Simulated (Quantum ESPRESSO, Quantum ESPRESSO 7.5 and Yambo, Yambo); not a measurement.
**TlBr (Pm-3m): G0W0 on several meshes in Yambo**

Aim: the GW shift of TlBr (Pm-3m) against the k mesh.

Main program and level: Quantum ESPRESSO 7.5 and Yambo 5.3.0; PBE and many-body steps on it, plane waves.

Most raw output is cut from this account.

### 1. Starting point

Symmetry: Pm-3m, No. 221, cubic system. Conventional cell: a = 3.980 Å, b = 3.980 Å, c = 3.980 Å, α = 90.00°, β = 90.00°, γ = 90.00°. Tl has 8 Br at 3.45 Å nearest. Br has 8 Tl at 3.45 Å nearest. Farther neighbours and most contacts between anions are not listed.

The cell and positions come from the Crystallography Open Database and are kept as given unless a step says otherwise. Spin-orbit coupling is left out unless a step names it.

### 2. Empty states on the mesh, 4×4×4 mesh, 423 bands

This step: Quantum ESPRESSO 7.5; DFT, PBE, plane waves, norm-conserving pseudopotentials.

The sums over transitions need many empty states on a uniform mesh; this step solves for them.

Contents of pw.in:

```
&control
  calculation = 'nscf'
  prefix = 'x'
  outdir = 'o'
  pseudo_dir = 'pseudo'
/
&system
  ibrav = 0
  nat = 2
  ntyp = 2
  ecutwfc = 76.0
  nbnd = 423
  force_symmorphic = .true.
/
&electrons
  conv_thr = 1e-9
  electron_maxstep = 80
  diago_full_acc = .true.
  diago_thr_init = 5e-6
/
ATOMIC_SPECIES
  Tl 204.38 Tl.upf
  Br 79.904 Br.upf
CELL_PARAMETERS angstrom
  3.9800000000 0.0000000000 0.0000000000
  0.0000000000 3.9800000000 0.0000000000
  0.0000000000 0.0000000000 3.9800000000
ATOMIC_POSITIONS crystal
  Tl 0.0000000000 0.0000000000 0.0000000000
  Br 0.5000000000 0.5000000000 0.5000000000
K_POINTS automatic
  4 4 4 0 0 0
```

Command:

```sh
$ OMP_NUM_THREADS=1 mpirun -n 8 pw.x -nk 4 -in pw.in > pw.out
```

It took 58 s on 8 MPI ranks of Arm Neoverse V2, shared host; peak memory 1.2 GiB.

This step gave:

```
gap                                                           : 1.864 eV
k of the valence top                                          : 0, 0, -0.5
k of the conduction bottom                                    : 0, 0, -0.5
least direct gap                                              : 1.864 eV
k points computed                                             : 10
lowest point of the top converged band, above the valence top : 189.0483 eV
```

On this mesh the gap is 1.864 eV.

The density comes from a self-consistent run that is not shown.

### 3. Conversion and set-up

This step: Yambo 5.3.0; conversion and set-up on PBE, plane waves, norm-conserving pseudopotentials.

The states are converted to the many-body program's format and the q mesh is built.

Command:

```sh
$ (cd o/x.save; p2y > p2y.log; mv SAVE ../..); yambo > setup.log
```

### 4. 4×4×4

Now the one-shot GW correction: screening in the RPA, then the self-energy of the levels asked for.

This step: G0W0 on PBE, plane waves, norm-conserving pseudopotentials.

Contents of gw2.in:

```
HF_and_locXC
gw0
dyson
ppa
em1d
rim_cut
RandQpts= 1000000
RandGvec= 1 RL
EXXRLvcs= 76 Ry
VXCRLvcs= 304 Ry
Chimod= "HARTREE"
% BndsRnXp
 1 | 184 |
%
NGsBlkXp= 15.5 Ry
% LongDrXp
 1 | 1 | 1 |
%
% GbndRnge
 1 | 184 |
%
DysSolver= "n"
ExtendOut
PPAPntXp= 27.21138 eV
% QPkrange
 3 | 3 | 18 | 21 |
 1 | 1 | 18 | 21 |
%
```

Command:

```sh
$ OMP_NUM_THREADS=1 mpirun -n 8 yambo -F gw2.in -J gw2 -C gw2 > gw2.log
```

This step gave:

```yaml
g0w0_gap_on_the_points_computed: 3.472 eV
starting_gap_on_the_mesh: 1.864 eV
k_of_the_valence_top: 0, 0, -0.5
k_of_the_conduction_bottom: 0, 0, -0.5
least_direct_g0w0_gap_on_the_computed_points: 3.472 eV
z_at_the_valence_top: 0.8086
z_at_the_conduction_bottom: 0.8330
```

The gap on the mesh goes from 1.86 eV to 3.47 eV, a correction of +1.61 eV.

### 5. Empty states on the mesh, 2×2×2 mesh, 184 bands

This step: Quantum ESPRESSO 7.5; DFT, PBE, plane waves, norm-conserving pseudopotentials.

pw.in: that of step 2 with these lines changed.

```diff
@@ -11,3 +11,3 @@
   ecutwfc = 76.0
-  nbnd = 423
+  nbnd = 184
   force_symmorphic = .true.
@@ -31,2 +31,2 @@
 K_POINTS automatic
-  4 4 4 0 0 0
+  2 2 2 0 0 0
```

Command:

```sh
$ OMP_NUM_THREADS=1 mpirun -n 8 pw.x -nk 4 -in pw.in > pw.out
```

The job ended after 5.2 s (8 MPI ranks; peak memory 0.69 GiB; 41 s of CPU time).

Numbers from this step:

```yaml
gap: 1.864 eV
k_of_the_valence_top: 0, 0, -0.5
k_of_the_conduction_bottom: 0, 0, -0.5
least_direct_gap: 1.864 eV
k_points_computed: 4
lowest_point_of_the_top_converged_band_above_the_valence_top: 101.0209 eV
```

On this mesh the gap is 1.864 eV.

### 6. Conversion and set-up

This step: Yambo 5.3.0; conversion and set-up on PBE, plane waves, norm-conserving pseudopotentials.

Command:

```sh
$ (cd o/x.save; p2y > p2y.log; mv SAVE ../..); yambo > setup.log
```

### 7. 2×2×2

This step: G0W0 on PBE, plane waves, norm-conserving pseudopotentials.

gw11.in, as its differences from gw2.in of step 4:

```diff
@@ -25,3 +25,3 @@
 % QPkrange
- 3 | 3 | 18 | 21 |
+ 2 | 2 | 18 | 21 |
  1 | 1 | 18 | 21 |
```

Command:

```sh
$ OMP_NUM_THREADS=1 mpirun -n 8 yambo -F gw11.in -J gw11 -C gw11 > gw11.log
```

Numbers from this step:

```
G0W0 gap on the points computed              : 3.190 eV
starting gap on the mesh                     : 1.864 eV
k of the valence top                         : 0, 0, -0.5
k of the conduction bottom                   : 0, 0, -0.5
least direct G0W0 gap on the computed points : 3.190 eV
Z at the valence top                         : 0.8034
Z at the conduction bottom                   : 0.8243
```

Against G0W0 in Yambo (4×4×4 mesh, 184 bands, screening to 210.9 eV, Godby-Needs plasmon pole), the gap moves by −0.282 eV.

### 8. The runs together

```tsv
run	mesh	bands	screening cutoff (eV)	DFT gap (eV)	gap on the mesh (eV)	direct (eV)
4×4×4	4×4×4	184	210.9	1.864	3.472	3.472
2×2×2	2×2×2	184	210.9	1.864	3.190	3.190
```

### 9. Outcome

| Item | Value |
| --- | --- |
| 4×4×4 | 3.472 eV |
| 2×2×2 | 3.190 eV |
| known limits | not at the basis limit; no spin-orbit coupling; coarse k mesh |

2×2×2: −0.282 eV against 4×4×4. Bands and cutoff are finite, so the gap is not at the basis limit. The miss can reach some tenths of an eV and take either sign; the mesh is an error of its own. In the G0W0 runs levels were corrected at 2 k points alone, so a gap called «on the mesh» is the least over those, and an edge elsewhere would be missed. The 4×4×4 mesh is coarse for this cell, which bears on the long-range parts of exchange and screening. Mesh or cutoff lie under what a gap needs, so these runs test behaviour and cost; their gaps are not to be quoted. Where an edge is built on 6p states of lead, bismuth or thallium, scalar-relativistic gaps usually stand too wide, by a few tenths to over one eV. The many-body steps are scalar-relativistic: spin-orbit coupling is not in them.

[Paths, hosts, dates, memory and timing lines, banners, echoed tables and standing remarks are left out of the program output.]

[Logs are printed without paths, hosts, clocks, repeated set-up lines and the standing remarks that a program may print on its own settings, such as how far it seeks lower states.]

[Runs of the session that timed out or met a known fault of the program may be left out.]

[Hosts, paths, dates, database ids (printed as entryN), source tags and the programs' standing remarks are cut or masked in the printed files.]
